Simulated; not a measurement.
# V_F-H in LiF (Fm-3m), charge +1, part 2 of 2

One charge state (+1) of a complex in LiF (Fm-3m), run in a cell of 54 host atoms with 1 F taken out and 1 H put in.

Plane-wave PAW DFT, PBEsol; relaxation and single points of a defect supercell at fixed charge in a uniform background.

So far. Step 2 (Relaxing the atoms, PBEsol): Neighbours of the added atoms: H54: Li46 2.20, Li44 2.20, Li50 2.21 Å.

### Step 3. Levels and charges at this geometry

Level of this step: plane-wave PAW DFT, PBEsol; single point of a charged defect supercell on the structure relaxed with PBEsol; PAW set soft_1.

The relaxed structure is kept and the sampling changed to a 2×2×2 shifted mesh. This run also reports how far each state near the gap is spread, and the spin density at the nuclei.

The sampling is now a 2×2×2 shifted mesh.

qp1_M1.point/input.yaml

```yaml
crystal:
  checkpoint: "../qp1_M1.relax.run"
  host: checkpoint
total_charge: 1
basis:
  ecutwfc: 420
  xc_grid: 2
hamiltonian:
  xc: pbesol
  pseudopotentials: { kind: paw, paw: { folder: soft_1 }, xc_functional: pbe }
kpoints:
  mp_grid: { grid: [2, 2, 2], shift: [0.5, 0.5, 0.5] }
magnetization:
  spin_polarized: true
  initial_magnetization: 1
  spin_locking: { lock_magnetization: hard }
scf:
  occupations: { method: fermi_dirac, width: 0.01 }
  max_iter: 100
output:
  forces: true
  eigenvalues: true
  charged_corrections:
    epsilon: 2.09
    static_epsilon: 9.46
    defect_position: [0.5, 0.5, 0.5]
  eigenstates: { localisation: true }
  populations: true
  efg: {}
checkpoint:
  read: "../qp1_M1.relax.run"
  write: "../qp1_M1.point.run"
  compress: false
  write_wavefunctions: false
  write_every: 100000
```

Launch:

```bash
$ dft run input.yaml --threads 4 --pin off --max-ram 7536MiB --backend cpu --events-out ev --progress --plain --runs-dir out
```

Numbers of over 12 decimals in the logs are rounded to 6 here.

What it wrote:

```text
[...]
crystal.checkpoint: the structure is that of <dir>, a `relax` run, at its step 5: its result, under pbesol at a charge of 1 e; 54 atoms read, 0 with a starting moment; crystal.structure_sha256 for this input is
[...]
Crystal: 54 atoms, lattice volume = 434.138 Å³
Basis set: ecut = 420 eV, 8441 PW (Γ), exchange–correlation on 120×120×120 points (8 copies of the dense FFT grid, shifted against one another)
Bands: 186, of which v1, the nominal top of the filled ones, is band 132 counted from 1 (131 counted from 0)
Symmetry: 1 space group operations
[...]
k-points: 4 of 8 (time reversal used)
[...]
Stability of the state it starts from, as read at its close in the collinear treatment: not read negative (Ritz values of 1 − χ₀K, real part plus size of imaginary part, from 1.0 to 1.1, by its mixing steps under no symmetry); [...]
Starting moments: Σ|m| = 1 μB on 54 of 54 sites; this step starts from the density that it was given
[...]
iter 1 solved again at ethr=9.76e-7 eV; its pass at ethr=3.10e-3 eV (dr2=2.57e-3 eV) is discarded
[...]
SCF iter   7: F=-26393.013440 eV  HF=-26393.013440 eV  |F-HF|=8.39e-9  |Δ(HF+E_count)|=   4.06e-8  Δρ=7.61e-7 (↑7.57e-7 ↓7.61e-7)  dr2=8.46e-9  dr2_m=5.74e-10  M=1.000 μB ∫|m|=1.032 μB  ethr=3.80e-11  ⟨swp⟩=16.9  Hψ=7454  notcnv=0
SCF 1 converged in 7 iterations: F = -26393.013440 eV  dr2 = 8.46e-9
[...]
SCF converged after 7 iterations
[...]
Magnetization: 1.0000 μB (132.0000 up, 131.0000 down)
Absolute magnetization: 1.0309 μB (∫|ρ↑−ρ↓|, with the PAW one-centre terms)
[...]
Per-site moments (μB) at R_I (Å): [(1.2620689715305088e-5, 0.814504), (0.000379634, 0.824426), (0.000120827, 0.824447), [... 51 left out ...]
Free energy (F): -26393.013440 eV
[...]
Internal energy: -26393.013440 eV  (E = F + TS)
E sigma→0 (E₀):  -26393.013440 eV
Fermi energy:    2.263015 (↑ 5.590988, ↓ 2.241185) eV
[...]
--- Forces (eV/Å), atoms counted from 1 ---
  atom   1  Li    -0.00136967    -0.00126752     0.00083892
  atom   2  F      0.00097506     0.00102655     0.00147497
  [... 7 atoms left out ...]
  atom  10  F      0.00392206    -0.00967656    -0.00806561
  [... 5 atoms left out ...]
  atom  16  F      0.00618995    -0.00747909    -0.00020441
  [... 9 atoms left out ...]
  atom  26  F     -0.00938809    -0.00959834     0.00361611
  [... 1 atom left out ...]
  atom  28  Li    -0.00089901    -0.00098022     0.01943720
  [... 3 atoms left out ...]
  atom  32  Li    -0.00272346     0.02260969    -0.00047962
  [... 1 atom left out ...]
  atom  34  Li    -0.01897963     0.00008417     0.00127470
  [... 9 atoms left out ...]
  atom  44  Li     0.01906577     0.00015767    -0.00131223
  [... 1 atom left out ...]
  atom  46  Li     0.00046519    -0.01833082     0.00091567
  [... 3 atoms left out ...]
  atom  50  Li    -0.00051953     0.00157680    -0.01977061
  [... 3 atoms left out ...]
  atom  54  H      0.00030973    -0.00164921    -0.00007181
  max |Σ_I F_I| component: 6.97e-7 eV/Å
--- PAW observables at the nuclei: V_zz in 10²¹ V/m², potentials from the cell's mean, atoms counted from 1 ---
  [... 18 lines on atoms farther from the defect left out ...]
  atom  10  F  V_zz =    -1.009414   η = 0.9118   by run symmetry: allowed
            electrostatic potential = -734.540305 V   contact ρ = 3115.075140 e/Å³   contact ρ_s (e/Å³): all electrons +0.031057, valence +0.056127
  [... 10 lines on atoms farther from the defect left out ...]
  atom  16  F  V_zz =    -1.002284   η = 0.9093   by run symmetry: allowed
[...]
atom  26  F  V_zz =    -1.010449   η = 0.9141   by run symmetry: allowed
[...]
atom  28  Li V_zz =    +0.112608   η = 0.0014   by run symmetry: allowed
[...]
atom  32  Li V_zz =    +0.112556   η = 0.0024   by run symmetry: allowed
[...]
atom  34  Li V_zz =    +0.112602   η = 0.0027   by run symmetry: allowed
[...]
atom  44  Li V_zz =    +0.112639   η = 0.0006   by run symmetry: allowed
[...]
atom  46  Li V_zz =    +0.112426   η = 0.0003   by run symmetry: allowed
[...]
atom  50  Li V_zz =    +0.112531   η = 0.0013   by run symmetry: allowed
[...]
atom  54  H  V_zz =    -0.000640   η = 0.2054   by run symmetry: allowed
[...]
--- Charged-cell corrections in eV (Makov–Payne, q = +1.000 e, ε = 2.090 of the electrons, 9.460 with the ions) ---
[...]
E_corr1          = +1.314032  (monopole, q²α_M/2εL)
  F Makov-Payne    = n/a  (the rows are of the electrons' constant alone; dft place-levels tells what screens the charge)
[...]
--- Band table (eV; the first three rows and the last of 8) ---
[...]
[... further k-points left out ...]
--- Löwdin populations: 54 sites ---
  site symbol       q [e]    m [muB]
     0     Li      2.2163     0.0003
     1      F      7.7153     0.0005
  [... 7 atoms left out ...]
     9      F      7.7092     0.0124
  [... 5 atoms left out ...]
    15      F      7.7093     0.0123
  [... 9 atoms left out ...]
    25      F      7.7092     0.0125
  [... 1 atom left out ...]
    27     Li      2.2223     0.0070
  [... 3 atoms left out ...]
    31     Li      2.2223     0.0070
  [... 1 atom left out ...]
    33     Li      2.2223     0.0070
  [... 9 atoms left out ...]
    43     Li      2.2223     0.0070
  [... 1 atom left out ...]
    45     Li      2.2224     0.0070
  [... 3 atoms left out ...]
    49     Li      2.2223     0.0070
  [... 3 atoms left out ...]
    53      H      0.9843     0.8032
  spilling = 0.005896 (of n_electrons = 263.000000)
```

Elapsed: 57 s, on 4 threads of Arm Neoverse V1, shared host; peak memory 1.9 GiB.

Under PBEsol at a 2×2×2 shifted mesh the largest force component on this structure is 0.02 eV/Å.

From eigenstates.tsv, first k-point; energies on the run's zero. The participation number counts the atoms that a state is spread over, of 54; bands count from 0.

```tsv
spin	band	energy (eV)	occupation	participation	largest share on	share
down	125	0.754	1.00	19.6	F4	0.09
down	126	0.754	1.00	19.5	F8	0.09
down	127	0.765	1.00	24.7	F26	0.06
down	128	0.766	1.00	24.7	F33	0.06
down	129	0.853	1.00	25.2	F4	0.06
down	130	0.853	1.00	25.2	F20	0.06
down	131	3.615	0.00	2.1	H54	0.68
down	132	10.360	0.00	52.1	Li11	0.02
down	133	11.085	0.00	47.2	H54	0.05
down	134	11.426	0.00	32.4	H54	0.09
down	135	11.426	0.00	32.4	H54	0.09
up	126	0.747	1.00	21.0	F2	0.08
up	127	0.757	1.00	23.5	F4	0.07
up	128	0.757	1.00	23.5	F47	0.07
up	129	0.790	1.00	11.5	H54	0.24
up	130	0.847	1.00	24.7	F4	0.07
up	131	0.847	1.00	24.7	F20	0.07
up	132	10.271	0.00	49.9	H54	0.04
up	133	10.881	0.00	29.9	H54	0.13
up	134	11.075	0.00	13.9	H54	0.21
up	135	11.075	0.00	13.9	H54	0.21
up	136	11.541	0.00	48.0	H54	0.04
```

Under PBEsol at the first k-point of a 2×2×2 shifted mesh, the highest filled state is spin down, spread over 25 of 54 atoms, and the lowest empty one, 2.76 eV above it, is spin down, spread over 2 of 54 atoms.

Löwdin populations of the atoms near the centre, and their excess over far atoms of the same element, which can also hold differences between inequivalent host sites (the log counts sites from 0):

```tsv
atom	distance from the centre (Å)	electrons	excess
H54	0.01	0.984	-
Li32	2.20	2.222	0.005
Li34	2.20	2.222	0.005
Li28	2.20	2.222	0.005
Li44	2.21	2.222	0.005
Li50	2.21	2.222	0.005
Li46	2.21	2.222	0.005
F10	2.77	7.709	-0.008
```

The largest moments in the atoms' spheres: H54 0.66, F45 0.01, F29 0.01, F22 0.01, F33 0.01, F26 0.01 μB.

Isotropic hyperfine couplings from the contact spin densities (Fermi contact term with core polarisation, no dipolar part), the largest:

```tsv
atom	isotope	distance from the centre (Å)	contact spin density (e/Å³)	A (MHz)
H54	1H	0.01	1.98	1313.3
F45	19F	2.79	0.0315	19.6
F29	19F	2.78	0.0314	19.6
F39	19F	2.79	0.0314	19.6
F24	19F	2.78	0.0313	19.5
F22	19F	2.78	0.0313	19.5
F43	19F	2.79	0.0312	19.5
F33	19F	2.78	0.0312	19.5
F26	19F	2.78	0.0312	19.4
F12	19F	2.78	0.0311	19.4
```

From the caveats of place-levels on the PBEsol run of this state at a 2×2×2 shifted mesh, each cut to its opening words:

- charge +1 (1 μB): its alignment with the host at atomic sites is doubtful: the cell is too small to show whether the defect's potential has decayed: take a larger one

### Step 4. Results

```
charge                                                                 : +1
total moment                                                           : 1.00 μB, locked in the input
energy gained in the first finished relaxation of this state as set up : 1.21 eV, from the start as set up
largest displacement from the places given at the start                : 0.33 Å
atoms nearest to the centre                                            : H 0.01, Li 2.20, Li 2.20, Li 2.20, Li 2.21, Li 2.21, Li 2.21 Å
correction by place-levels, image charge and alignment (PBEsol)        : 0.15 eV
highest filled state at the first k-point                              : spin down, spread over 25 of 54 atoms
lowest empty state at the first k-point                                : 2.76 eV above it, spin down, spread over 2 of 54 atoms
largest moment in an atom's sphere                                     : 0.66 μB on H54
largest contact hyperfine coupling                                     : 1313 MHz (1H, H54)
```

In words: At charge +1 the cell relaxes by 1.21 eV from its start (a figure that depends in part on that start) in its first finished relaxation; after the last one (PBEsol) atoms stand up to 0.33 Å from the places given at the start; at the first k-point the highest filled state is spread over 25 of 54 atoms and the lowest empty one lies 2.76 eV above it. place-levels (PBEsol) holds charge +1 at 1 μB, and puts (+1/0) at 1.90 eV above the valence top, with a gap of 9.06 eV. The energy fell by 1.212 eV from the randomly displaced start; against the sites as typed, H54 ends farthest off, by 0.33 Å, once the mean shift is taken out. Against a neutral run at the same places, place-levels reads the difference in charge as narrow (0.53 Å where it is widest against the cell, wide from 1.20 Å); the carrier so read can be that of either run. Limits: the images are only 8.5 Å apart; PBEsol makes the gap too small and tends to spread out bound carriers.

[Logs are printed without paths, hosts, clocks, repeated set-up lines and the standing remarks that a program may print on its own settings, such as how far it seeks lower states.]

[Hosts, paths, dates, database ids (printed as entryN), source tags and the programs' standing remarks are cut or masked in the printed files.]

[A defect's name tells the site on which it was built; relaxed atoms can leave that site.]

[For some hosts the program warned that the k-mesh of the response run may be too coarse for force constants and the static dielectric constant; such warnings are not shown here.]
